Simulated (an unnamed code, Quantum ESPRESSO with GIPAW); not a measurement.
# 13C and 1H NMR of CH2O2, calculated, part 2 of 2

The task is to compute NMR shifts of CH2O2 site by site and to simulate its spectra.

Quantum ESPRESSO with GIPAW; PBEsol.

So far. Step 3 (GIPAW: job nmr): In this run the largest span is that of O(2) (site symmetry 1), with principal values -333.2, -131.2 and 246.4 ppm. On O(1) the least shielded direction lies 5° off its short bond to H.

## (4) Field gradients

Level of this step: DFT, PBEsol, plane-wave PAW, default files, scalar-relativistic, field gradients (unnamed code).

2H and 17O have a quadrupole moment, which couples to the field gradient and broadens the lines. The gradient is a property of the ground-state density and needs no response; it is taken from a second code that counts the whole PAW charge. C_Q = eQV_zz/h, with Q = 0.00285783 barn for 2H, -0.02558 barn for 17O.

This step: DFT, PBEsol, plane-wave PAW, default files (PAW set soft_2), scalar-relativistic, field gradients (unnamed code), on the same atoms.

input.yaml reads:

```yaml
crystal:
  lattice:
    - [9.056346, 0.0, 0.0]
    - [0.0, 3.492439, 0.0]
    - [0.0, 0.0, 7.42051]
  atoms:
    - { symbol: O, position: [0.1500178744, 0.2796732979, 0.0644911497] }
    - { symbol: O, position: [0.8499821256, 0.7203267021, 0.5644911497] }
    - { symbol: O, position: [0.3499821256, 0.7796732979, 0.5644911497] }
    - { symbol: O, position: [0.6500178744, 0.2203267021, 0.0644911497] }
    - { symbol: O, position: [0.9219155294, 0.1008425417, 0.1244740428] }
    - { symbol: O, position: [0.0780844706, 0.8991574583, 0.6244740428] }
    - { symbol: O, position: [0.5780844706, 0.6008425417, 0.6244740428] }
    - { symbol: O, position: [0.4219155294, 0.3991574583, 0.1244740428] }
    - { symbol: C, position: [0.0460533923, 0.1832704896, 0.1786667053] }
    - { symbol: C, position: [0.9539466077, 0.8167295104, 0.6786667053] }
    - { symbol: C, position: [0.4539466077, 0.6832704896, 0.6786667053] }
    - { symbol: C, position: [0.5460533923, 0.3167295104, 0.1786667053] }
    - { symbol: H, position: [0.2513448573, 0.3243888466, 0.119423871] }
    - { symbol: H, position: [0.7486551427, 0.6756111534, 0.619423871] }
    - { symbol: H, position: [0.2486551427, 0.8243888466, 0.619423871] }
    - { symbol: H, position: [0.7513448573, 0.1756111534, 0.119423871] }
    - { symbol: H, position: [0.9240360876, 0.825094051, 0.8239552312] }
    - { symbol: H, position: [0.0759639124, 0.174905949, 0.3239552312] }
    - { symbol: H, position: [0.5759639124, 0.325094051, 0.3239552312] }
    - { symbol: H, position: [0.4240360876, 0.674905949, 0.8239552312] }
kpoints:
  mp_grid: { grid: [2, 5, 3] }
scf:
  occupations: { method: fixed }
hamiltonian:
  xc: pbesol
  pseudopotentials: { kind: paw, frozen_core: stored }
output:
  forces: false
  stress: false
  efg: { quadrupole_moments_barn: { O: -0.02558, H: 0.00285783 } }
  write_density: true
  write_potential: true
  elf: true
  volumetric_format: npy
```

Run with:

```bash
dft run input.yaml --threads 4 --pin off --max-ram 16384MiB --backend cpu --events-out ev --progress --plain --runs-dir out
```

Output:

```text
[... set-up, SCF cycles and energies left out ...]
--- PAW observables at the nuclei: V_zz in 10²¹ V/m², potentials from the cell's mean, atoms counted from 1 ---
  atom   1  O  V_zz =   +12.003727   η = 0.0962   by run symmetry: allowed   C_q = -7.4246 MHz
  atom   2  O  V_zz =   +12.003727   η = 0.0962   by run symmetry: allowed   C_q = -7.4246 MHz
  atom   3  O  V_zz =   +12.003727   η = 0.0962   by run symmetry: allowed   C_q = -7.4246 MHz
  atom   4  O  V_zz =   +12.003727   η = 0.0962   by run symmetry: allowed   C_q = -7.4246 MHz
  atom   5  O  V_zz =   -14.910142   η = 0.1980   by run symmetry: allowed   C_q = +9.2222 MHz
  atom   6  O  V_zz =   -14.910142   η = 0.1980   by run symmetry: allowed   C_q = +9.2222 MHz
  atom   7  O  V_zz =   -14.910142   η = 0.1980   by run symmetry: allowed   C_q = +9.2222 MHz
  atom   8  O  V_zz =   -14.910142   η = 0.1980   by run symmetry: allowed   C_q = +9.2222 MHz
  atom   9  C  V_zz =    +3.796001   η = 0.8604   by run symmetry: allowed
  atom  10  C  V_zz =    +3.796001   η = 0.8604   by run symmetry: allowed
  atom  11  C  V_zz =    +3.796001   η = 0.8604   by run symmetry: allowed
  atom  12  C  V_zz =    +3.796001   η = 0.8604   by run symmetry: allowed
  atom  13  H  V_zz =    +2.504739   η = 0.0926   by run symmetry: allowed   C_q = +0.1731 MHz
  atom  14  H  V_zz =    +2.504739   η = 0.0926   by run symmetry: allowed   C_q = +0.1731 MHz
  atom  15  H  V_zz =    +2.504739   η = 0.0926   by run symmetry: allowed   C_q = +0.1731 MHz
  atom  16  H  V_zz =    +2.504739   η = 0.0926   by run symmetry: allowed   C_q = +0.1731 MHz
  atom  17  H  V_zz =    +2.362945   η = 0.0480   by run symmetry: allowed   C_q = +0.1633 MHz
  atom  18  H  V_zz =    +2.362945   η = 0.0480   by run symmetry: allowed   C_q = +0.1633 MHz
  atom  19  H  V_zz =    +2.362945   η = 0.0480   by run symmetry: allowed   C_q = +0.1633 MHz
  atom  20  H  V_zz =    +2.362945   η = 0.0480   by run symmetry: allowed   C_q = +0.1633 MHz
--- Band table (eV; the first three rows and the last of 12) ---
  k-point 0: bands = ["-22.6857", "-22.6456", "-22.4393", "-22.4106", "-20.5838", "-20.5746", "-20.1117", "-20.1064", "-11.3527", "-11.2894", "-9.9405", "-9.9296", "-9.4284", "-9.1288", "-8.9228", "-8.6397", "-6.8514", "-6.7390", "-6.1913", "-6.1526", "-5.5418", "-5.4989", "-5.3716", "-5.3337", "-4.3858", "-4.1420", "-3.8332", "-3.2591", "-2.7484", "-2.7000", "-2.5861", "-2.4600", "-2.0294", "-1.9759", "-1.4567", "-1.4286", "3.8161", "3.8475", "4.0579", "4.1408", "5.3197", "5.9469", "6.0456", "6.8492", "7.2313", "7.4190", "7.6176", "8.7270", "9.1823", "9.2620", "9.7649", "9.9853", "10.4290", "10.7204", "11.3836", "11.6640"]
  k-point 1: bands = ["-22.6757", "-22.6557", "-22.4321", "-22.4178", "-20.5816", "-20.5770", "-20.1104", "-20.1077", "-11.3352", "-11.3037", "-9.9382", "-9.9331", "-9.3108", "-9.0596", "-9.0191", "-8.7756", "-6.8108", "-6.7563", "-6.1827", "-6.1637", "-5.5355", "-5.5133", "-5.3617", "-5.3428", "-4.3496", "-4.2260", "-3.6732", "-3.3865", "-2.7449", "-2.7202", "-2.5192", "-2.4678", "-1.8758", "-1.8448", "-1.5761", "-1.5736", "3.8136", "3.8309", "4.0819", "4.1211", "5.3739", "5.6431", "6.0833", "6.6344", "7.5597", "7.6113", "7.6720", "8.7234", "9.1381", "9.2062", "9.8396", "9.9548", "10.6166", "10.8323", "11.1244", "11.5587"]
  k-point 2: bands = ["-22.6561", "-22.6234", "-22.4124", "-22.3890", "-20.5709", "-20.5636", "-20.1042", "-20.0999", "-11.3281", "-11.2776", "-9.9304", "-9.9178", "-9.3525", "-9.0828", "-8.8788", "-8.6282", "-6.8274", "-6.7314", "-6.1813", "-6.1424", "-5.8837", "-5.8544", "-5.6826", "-5.6450", "-4.3333", "-4.1603", "-3.7134", "-3.3191", "-2.8696", "-2.8678", "-2.5780", "-2.5183", "-1.9822", "-1.9697", "-1.4426", "-1.4339", "3.5857", "3.5958", "3.8735", "3.9268", "5.7927", "6.3072", "6.5454", "7.3329", "7.5805", "7.8627", "8.0094", "8.9890", "9.2692", "9.6439", "9.9620", "10.2534", "10.5579", "10.9171", "10.9436", "11.2053"]
  k-point 11: bands = ["-22.4949", "-22.4942", "-22.4848", "-22.4841", "-20.3135", "-20.3133", "-20.3113", "-20.3111", "-10.7482", "-10.7210", "-10.7193", "-10.6922", "-8.8916", "-8.8659", "-8.7568", "-8.7287", "-6.4481", "-6.4326", "-6.4259", "-6.4216", "-6.2492", "-6.2366", "-6.2030", "-6.1947", "-3.8991", "-3.8251", "-3.8231", "-3.7647", "-2.9242", "-2.9101", "-2.9015", "-2.8800", "-1.8240", "-1.7878", "-1.5882", "-1.5602", "3.2813", "3.3835", "3.3943", "3.5054", "7.1526", "7.1677", "7.3999", "7.5983", "8.6863", "8.7671", "8.8309", "8.9423", "9.3026", "9.3286", "9.5707", "9.6866", "10.5098", "10.7281", "10.7789", "11.2083"]

[the lines on potentials at the nuclei are left out]
```

Run time: 3.5 s. Hardware: 4 threads of Arm Neoverse V2, shared host; peak memory 0.58 GiB; 13 s of CPU time.

Among nuclei of half-integer spin the second-order effect is largest for 17O on O(2) (spin 5/2, C_Q 9.22 MHz): at 9.4 T it moves the centre of gravity of the MAS line by -175 ppm from δ_iso, and by a quarter of that at twice the field, by δ_Q = −(3/40)(C_Q/ν0)²(1 + η²/3)[I(I+1) − 3/4]/[I²(2I−1)²] × 10⁶ ppm with ν0 = 54.3 MHz.

## (5) From shieldings to shifts

A shielding is counted from the bare nucleus and a shift from a reference compound, with the opposite sign. A fitted line does better than one reference, as its slope takes up part of the functional's error. For ¹H and ⁷Li, with little paramagnetic shielding, slope and scatter come mostly from geometry, vibration and the shape term.

Reference lines, from the same functional and files: 13C: δ = (162.2 − σ), zero at TMS, fitted to 6 measured values, from C, KHCO3, Li2CO3, MgCO3, Na2CO3 and SiC, with a scatter of 0.77 ppm r.m.s., on σ without the shape term; 1H: δ = (29.71 − σ) / 1.204, zero at TMS, fitted to 11 measured values, from Ca(BH4)2, Ca(OH)2, CsH2PO4, LiBH4, LiH, MgH2, NaH, NaOH and NH4H2PO4, with a scatter of 0.61 ppm r.m.s., with σ taken with the shape term of a sphere (4.7 ppm here). Kinds of site that fitted badly were split off after the misses were seen, so the scatter is that of the points kept.

Covalently bonded atoms count as neighbours within 1.18 times the sum of their radii. Otherwise a cation's neighbours lie within 1.2 times its shortest bond (1.3 for large cations, each anion's radius taken off where they differ), and an anion's are the cations that count it.

```
site  atom no.  atoms in cell                       surroundings     bonds (Å)  δ_iso (ppm)  C_Q (MHz)   η_Q
O(1)         1              4                           hydroxyl  1.02 to 1.31            -      -7.42  0.10
O(2)         5              4                         bound to C         1.228            -       9.22  0.20
   C         9              4                               CO2H  1.11 to 1.31        166.4          -     -
H(1)        13              4  bound to O, H bond to O at 1.57 Å         1.016        11.34      0.173  0.09
H(2)        17              4                         bound to C         1.112         7.14      0.163  0.05
```

By surroundings the O shieldings are 1-coordinate: -72.6; hydroxyl: 34.6 ppm. The 2 H sites spread over 5.05 ppm in shielding, from H(1) (least shielded) to H(2).

Simulated spectrum: 13C MAS at 5 kHz, 9.4 T (100.7 MHz), lines broadened by 0.8 ppm; rigid lattice, with dipolar and J couplings left out. Lines over 1.5 % of the strongest (ppm: area): 265.8: 0.05, 216.1: 0.25, 166.4: 1.00, 116.7: 0.24, 67.1: 0.05. Spinning sidebands lie 49.7 ppm apart.

Simulated spectrum: 1H MAS at 60 kHz, 9.4 T (400.2 MHz), lines broadened by 0.5 ppm; rigid lattice, with dipolar and J couplings left out. Lines over 1.5 % of the strongest (ppm: area): 11.34: 1.00, 7.14: 1.00.

At this broadening the 2 isotropic lines are resolved; in a real sample the residual dipolar coupling among these abundant spins may hide that.

## (6) Other settings and structures

Each row names what was changed: another functional shows how far the paramagnetic term hangs on the exchange-correlation form.

Changes of σ_iso (ppm) against the run above (PBEsol, cutoffs 55 and 330 Ry, mesh 2×5×3).

```
run  f-sum miss   O(1)   O(2)     C   H(1)   H(2)
LDA      0.0085  -10.6  -12.5  -6.3  -0.39  -0.30
```

## (7) Outcome

* 13C shift: 166.4 ppm
* 1H shift: 11.34, 7.14 ppm
* 2H size of C_Q: 0.173, 0.163 MHz
* 17O shielding without shape term: -72.6, 34.6 ppm
* 17O size of C_Q: 9.22, 7.42 MHz

In words: 13C has one site (CO2H), with isotropic shift 166.4 ppm. 1H has 2 sites, in the ratio 1:1: H(1) (bound to O, H bond to O at 1.57 Å) at a shift of 11.34 and H(2) (bound to C) at a shift of 7.14 ppm. A finer mesh and a higher cutoff were not carried through on these files. The largest change with the functional is 12.5 ppm in absolute shielding; part of that drops out once each functional has its own reference line. Hydrogen's values are less sure: spans of ¹H carry errors of some ppm on PAW files, the bulk susceptibility matters on its narrow scale, and it is treated as a fixed classical nucleus at 0 K. In PBE checks against another PAW code, field gradients made this way came out (cores as stored) 4 to 9 % larger on O (three silicas and corundum) and 6 % smaller on Al (corundum alone). This build of gipaw.x prints that it is not audited and that its numbers are no references by themselves. It also reports spline_ps as false although the input sets it; why was not traced. The field gradients use PAW files made for PBE. pw.x warned of eigenvalues not converged in some cycles of 1 ground-state run, which then met the threshold.

[Banner, clock, file and message-heading lines were taken out of the pw.x and gipaw.x logs.]

[Logs are printed without paths, hosts, clocks, repeated set-up lines and the standing remarks that a program may print on its own settings, such as how far it seeks lower states.]

[Hosts, paths, dates, database ids (printed as entryN), source tags and the programs' standing remarks are cut or masked in the printed files.]

[Where no reference line passes its bar on scatter, no shift is given, so a measured shift of this compound may stand uncompared.]

[This study's Quantum ESPRESSO runs used a patched development version (8.0dev).]
